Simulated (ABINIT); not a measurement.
Planning a run of ABINIT 10.8.3 on BaS (Fm-3m). The input:

```
acell 3*1.0 Angstrom
rprim 
  0.000000000000 3.193750000000 3.193750000000
  3.193750000000 0.000000000000 3.193750000000
  3.193750000000 3.193750000000 0.000000000000
ntypat 2
znucl 56 16
natom 2
typat 1 2
xred 
  0.000000000000 0.000000000000 0.000000000000
  0.500000000000 0.500000000000 0.500000000000
pp_dirpath "pseudos"
pseudos "Ba.upf, S.upf"
ecut 20
ngkpt 4 4 4
nshiftk 1
shiftk 0 0 0
kptopt 1
chksymbreak 0
istwfk *1
occopt 1
irdwfk 1
optdriver 3
nband 490
ecuteps 9.6
inclvkb 2
awtr 1
symchi 1
indata_prefix "in"
outdata_prefix "out"
tmpdata_prefix "tmp"
```

```sh
OMP_NUM_THREADS=1 mpirun -n 4 abinit run.abi > log
```

**Question.** How long will it take on 4 MPI ranks of Arm Neoverse V1, shared host, and how much memory?

It took 4.6 min; on shared hardware allow 2.3 min to 9.1 min. Peak host memory was 2.3 GiB.

[Paths, hosts, dates, memory and timing lines, banners, echoed tables and standing remarks are left out of the program output.]

[Logs are printed without paths, hosts, clocks, repeated set-up lines and the standing remarks that a program may print on its own settings, such as how far it seeks lower states.]

[Runs of the session that timed out or met a known fault of the program may be left out.]

[Hosts, paths, dates, database ids (printed as entryN), source tags and the programs' standing remarks are cut or masked in the printed files.]

[G0W0 gaps are taken among the corrected bands and points alone; a level outside them can change the order at an edge.]

[Where the unnamed code stands beside ABINIT at settings called matched, ABINIT's density can come from a denser mesh and the files from another edition; pairs whose starting gaps differed by over 0.03 eV were left out, so agreement reads better than it is.]
